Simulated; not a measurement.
# LiMgVO4 (Cmcm): Li_i (10-fold void), q = −1, part 2 of 2

Aim: the structure, spin and electronic states of Li_i (10-fold void) in LiMgVO4 (Cmcm) with charge −1. The model is a cell of 56 host atoms with 1 Li put in.

Plane-wave PAW DFT, PBEsol; relaxation and single points of a defect supercell at fixed charge in a uniform background.

So far: The structure; Geometry, PBEsol.

### Step 3. Single point on the relaxed structure

Level of this step: plane-wave PAW DFT, PBEsol; single point of a charged defect supercell on the structure relaxed with PBEsol.

The relaxed structure is kept and the sampling changed to a 2×2×2 shifted mesh. This run also reports how far each state near the gap is spread.

The sampling is now a 2×2×2 shifted mesh.

The input, qm1.point/input.yaml:

```yaml
crystal:
  checkpoint: "../qm1.relax_smeared.run"
  host: checkpoint
total_charge: -1
basis:
  ecutwfc: 420
  xc_grid: 2
hamiltonian:
  xc: pbesol
kpoints:
  mp_grid: { grid: [2, 2, 2], shift: [0.5, 0.5, 0.5] }
scf:
  occupations: { method: fermi_dirac, width: 0.01 }
  max_iter: 60
output:
  forces: true
  eigenvalues: true
  charged_corrections:
    epsilon: [3.63, 3.69, 3.6]
    static_epsilon: [12.15, 8.58, 7.38]
    defect_position: [0.512065, 0.487935, 0.487935]
  eigenstates: { localisation: true }
  populations: true
  band_densities: [{ bands: [v1, v1] }, { bands: [c1, c1] }]
  write_density: true
  write_potential: true
  volumetric_format: npy
checkpoint:
  read: "../qm1.relax_smeared.run"
  write: "../qm1.point.run"
  compress: false
  write_wavefunctions: false
  write_every: 100000
```

Run with:

```
$ dft run input.yaml --threads 4 --pin off --max-ram 7536MiB --backend cpu --events-out ev --progress --plain --runs-dir out
```

Numbers of over 12 decimals in the logs are rounded to 6 here.

Log:

```text
[...]
crystal.checkpoint: the structure is that of <dir>, a `relax` run, at its step 7: its result, under pbesol at a charge of -1 e; 57 atoms read, 0 with a starting moment; crystal.structure_sha256 for this input is
[...]
Crystal: 57 atoms, lattice volume = 599.453 Å³
Basis set: ecut = 420 eV, 11639 PW (Γ), exchange–correlation on 144×120×144 points (8 copies of the dense FFT grid, shifted against one another)
Bands: 259, of which v1, the nominal top of the filled ones, is band 202 counted from 1 (201 counted from 0)
Symmetry: 1 space group operations
[...]
k-points: 4 of 8 (time reversal used)
[...]
Stability of the state it starts from, as read at its close in the unpolarized treatment: not read negative (Ritz values of 1 − χ₀K, real part plus size of imaginary part, from 1.1 to 1.3, by its mixing steps under no symmetry)
[...]
iter 1 solved again at ethr=9.70e-5 eV; its pass at ethr=3.10e-3 eV (dr2=3.92e-1 eV) is discarded
[...]
SCF iter  11: F=-58204.096383 eV  HF=-58204.096384 eV  |F-HF|=6.49e-8  |Δ(HF+E_count)|=   3.42e-8  Δρ=3.07e-6  dr2=8.35e-8  ethr=2.48e-11  ⟨swp⟩=6.8  Hψ=5969  notcnv=0
SCF 1 converged in 11 iterations: F = -58204.096383 eV  dr2 = 8.35e-8
[...]
SCF converged after 11 iterations
Free energy (F): -58204.096383 eV
[...]
Internal energy: -58204.088442 eV  (E = F + TS)
E sigma→0 (E₀):  -58204.092413 eV
Entropy (-TS):   -0.007941 eV (-0.139 meV/atom)
Fermi energy:    9.060600 eV
[...]
--- Forces (eV/Å), atoms counted from 1 ---
  atom   1  Li     0.00597773     0.00834889    -0.00853602
  atom   2  Li     0.00254168    -0.01116118    -0.00666291
  [... 4 atoms left out ...]
  atom   7  Li    -0.00262042     0.01185585     0.00690460
  [... 10 atoms left out ...]
  atom  18  V      0.05110614     0.00134488    -0.04082472
  [... 4 atoms left out ...]
  atom  23  V     -0.05244754     0.00282527     0.04049214
  [... 1 atom left out ...]
  atom  25  O     -0.00387748    -0.00464410     0.05292578
  [... 5 atoms left out ...]
  atom  31  O      0.00096893    -0.01927351    -0.01690709
  [... 2 atoms left out ...]
  atom  34  O     -0.00130366     0.02069999     0.01844663
  [... 9 atoms left out ...]
  atom  44  O      0.00423127     0.00555376    -0.05072250
  atom  45  O     -0.02445835     0.02965390     0.01376957
  [... 6 atoms left out ...]
  atom  52  O      0.02408031    -0.03174146    -0.01618998
  [... 4 atoms left out ...]
  atom  57  Li     0.00187335    -0.00183436     0.00021377
  max |Σ_I F_I| component: 8.91e-5 eV/Å
[...]
F Makov-Payne    = n/a  (the rows are of the electrons' constant alone; dft place-levels tells what screens the charge)
[...]
--- Band table (eV) ---
[...]
[... further k-points left out ...]
--- Löwdin populations: 57 sites ---
  site symbol       q [e]
     0     Li      2.2987
     1     Li      2.2930
  [... 4 atoms left out ...]
     6     Li      2.2931
  [... 10 atoms left out ...]
    17      V     11.7886
  [... 4 atoms left out ...]
    22      V     11.7886
  [... 1 atom left out ...]
    24      O      6.8085
  [... 5 atoms left out ...]
    30      O      6.9893
  [... 2 atoms left out ...]
    33      O      6.9892
  [... 9 atoms left out ...]
    43      O      6.8094
    44      O      6.9900
  [... 6 atoms left out ...]
    51      O      6.9884
  [... 4 atoms left out ...]
    56     Li      2.2726
  spilling = 0.005894 (of n_electrons = 404.000000)
--- Band densities, each state counted as filled ---
  window                                       electrons  max residual (eV)  cut levels
  bands: [v1, v1]                               2.000000             4.5e-9           0
  bands: [c1, c1]                               2.000000             1.8e-7           0
```

The job ended after 52 s (4 threads of Arm Neoverse V1, shared host; peak memory 3.1 GiB).

Reading the cycles: dr2 is the Hartree energy of the density residual (eV), the measure of convergence; HF is the Harris–Foulkes estimate of the energy, which meets the free energy F at convergence.

Under PBEsol at a 2×2×2 shifted mesh the largest force component on this structure is 0.06 eV/Å.

From eigenstates.tsv, first k-point; energies on the run's zero. The participation number counts the atoms that a state is spread over, of 57; bands count from 0.

```csv
spin,band,energy (eV),occupation,participation,largest share on,share
both,196,4.939,2.00,18.3,O45,0.09
both,197,5.108,2.00,24.7,O39,0.07
both,198,5.179,2.00,30.4,O31,0.05
both,199,5.271,2.00,28.6,O44,0.05
both,200,5.370,2.00,23.5,O54,0.07
both,201,8.974,2.00,13.3,V18,0.14
both,202,9.104,0.03,11.1,V19,0.18
both,203,9.117,0.01,14.3,V18,0.13
both,204,9.137,0.00,10.9,V23,0.17
both,205,9.152,0.00,9.8,V22,0.21
both,206,9.174,0.00,12.5,V21,0.15
```

Löwdin populations of the atoms near the centre, and their excess over far atoms of the same element, which can also hold differences between inequivalent host sites (the log counts sites from 0):

```
atom  distance from the centre (Å)  electrons  excess
Li57                          0.12      2.273  -0.026
 O31                          1.96      6.989   0.107
 O45                          1.96      6.990   0.107
 O34                          2.14      6.989   0.107
 O52                          2.14      6.988   0.106
 O44                          2.15      6.809  -0.073
 O25                          2.15      6.809  -0.074
 V18                          2.21     11.789   0.069
```

Electrostatic potential energy in the ac plane at fractional y = 0.488, through the centre, with atoms of Mg and V and O and Li within 0.45 Å of it. With pseudopotentials it is smooth inside the atoms' cores, unlike the true potential.

Values in eV, 13 rows by 16 columns, each cell a mean:
```
-31 -16   7  10   2 -13  -6   8  10   8 -10 -25 -16   6   8  -5
  5   2   6  10  11   9   8   9  11  11   7  -9 -16   0   9  10
 12  10   5 -18  -1  11  11  12  12  11   7 -27 -20   5  10  12
 12  10   7 -16 -34  -1  11  12  12  12  11  -1 -28  -7  10  12
  9   8  -1 -15 -14  -1   8   9  10   6   9  11   9   6   5   7
 -8   6   4 -20 -24 -11   2  -9   1   4  -4   3   9   8  -3 -26
-38  -9   8   3 -16 -21  -1 -10 -23  -2  -8 -21  -8   8   5 -23
-10  -9   6  10   8   3   4   7   0   0   4 -13 -23  -4   9   6
 10   8   6  -1   9  11  11  11  11   9   5 -17  -9   0   8  11
 12  11   8 -26 -25   7  12  12  12  12  10 -17 -34  -1  10  12
 11  10   6  -6 -23  -6  11  11  11  11  11  10  -3  -1   9  10
  6   3   1 -19 -22  -5   9  11  10   5   4   9  11   8   0  -5
-28   2   7  -3 -22 -24  -3   9  10   3 -15 -10   6  10   0 -34
```
Columns run along a (10.6 Å; values clipped at the 3rd and 97th percentile), rows up along c (10.2 Å). Atoms in or near the plane, at fractional coordinates: Mg at (0.00, 0.00), Mg at (0.00, 0.50), V at (0.30, 0.05), V at (0.28, 0.56), O at (0.75, 0.27), O at (0.75, 0.76), O at (0.25, 0.24), O at (0.25, 0.73), Li at (0.50, 0.50).

Valence density in the ac plane at fractional y = 0.488, through the centre, with atoms of Mg and V and O and Li within 0.45 Å of it. It is the smooth field of the valence electrons, not physical close to the nuclei.

Ten steps, logarithmic in the rise over the least value, from '_' (0 e/Å³) to '@' (21 e/Å³), each cell a mean:
```
@@%%++..____....::==++==::__________..--**##**--..........++
--++==..__________..::--::..__________..==****++::::::::....
____........________..::::..________..::::==++==--..::::::..
______..::--::..______........______..::======--::..........
______..::==++++::..__________________::==****++--..________
________..==**##**--..________________..--++####++::________
________..::++####++--..________________..--++****==..______
..........::--==**++==::______....::..______::--==--::..____
..::::::::--======----::..____..::----::..____....::....____
..::::--::--**##**==::......____..--==--::..________....--::
**::..::::::==##%%**==....--++--....--==--::..________::**%%
@@##::......::==**##++::..--**##==....--====--..______..++@@
@@%%++..______..--====--....--****::..::==****==::........++
--++==..__________..::--::..__..--::....::==**++--..........
____........________..::::::..______..::::--======::........
______..::----::______........______..::==++==--::..........
________::==++++--..__________________::==****++--..________
________..==**##**--..__________________::++####++::..______
__..______::==**##++--..__________________::++****==..______
..::::......::==++++==::________......______..--==--::..____
..::----::::==++====--::________..::--::..____....::....____
....--------==####++--..________..::----::..________....--::
**::..::------**%%%%**::__________..------::..________::**%%
@@##::....::::--**####==..__________::==++++::....____..++@@
```
Columns run along a (10.6 Å), rows up along c (10.2 Å). Atoms in or near the plane, at fractional coordinates: Mg at (0.00, 0.00), Mg at (0.00, 0.50), V at (0.30, 0.05), V at (0.28, 0.56), O at (0.75, 0.27), O at (0.75, 0.76), O at (0.25, 0.24), O at (0.25, 0.73), Li at (0.50, 0.50).

From the caveats of place-levels on the PBEsol run of this state at a 2×2×2 shifted mesh, each cut to its opening words:

- charge −1: it parts from the run at its places by a charge that spreads by about 3 Å along one vector (1.3 Å or more is wide), by its potential at epsilon [3.63, 3.69, [...]
- charge −1: its alignment with the host at atomic sites is doubtful: the mean over the far sites moves by -0.0623 eV from their farther parts to their nearer, more than [...]
- charge −1: its displacements don't fall off away from the defect: farther atoms stand 0.085 Å off the host's places

### Step 4. What came out

```
charge                                                                 : −1
total moment                                                           : none, the run has no spin polarisation
energy over the lowest state of this charge, uncorrected               : 0.26 eV
energy gained in the first finished relaxation of this state as set up : 3.20 eV, from the start as set up
largest displacement from the places given at the start                : 0.23 Å
neighbours of Li57                                                     : O 2.04, O 2.04, O 2.06, O 2.06, O 2.14, O 2.15, V 2.21, V 2.21 Å
states at the filling edge                                             : filled in part
```

In words: At charge −1 the cell relaxes by 3.20 eV from its start (a figure that depends in part on that start) in its first finished relaxation; after the last one (PBEsol) atoms stand up to 0.23 Å from the places given at the start. place-levels (PBEsol) holds charge −1 at 2 μB (lowest) and 0 μB (0.17 eV over the lowest), and puts (0/−1) at 3.41 eV (with band filling) (no change of the lowest state) above the valence top, with a gap of 3.41 eV. Another run of this charge, with another spin or start, lies 0.26 eV lower under PBEsol at a 2×2×2 shifted mesh, so this is not the ground state. The energy fell by 3.196 eV from the randomly displaced start; against the sites as typed, O39 ends farthest off, by 0.23 Å. Under PBEsol at a 2×2×2 shifted mesh, some levels at the filling edge are filled in part, under a smearing of 0.01 eV. Fixed occupations did not converge here, and a width of 0.01 eV did. What this leaves open: the images are only 8.4 Å apart; PBEsol makes the gap too small and tends to spread out bound carriers.

[Logs are printed without paths, hosts, clocks, repeated set-up lines and the standing remarks that a program may print on its own settings, such as how far it seeks lower states.]

[Hosts, paths, dates, database ids (printed as entryN), source tags and the programs' standing remarks are cut or masked in the printed files.]

[A defect's name tells the site on which it was built; relaxed atoms can leave that site.]

[For some hosts the program warned that the k-mesh of the response run may be too coarse for force constants and the static dielectric constant; such warnings are not shown here.]
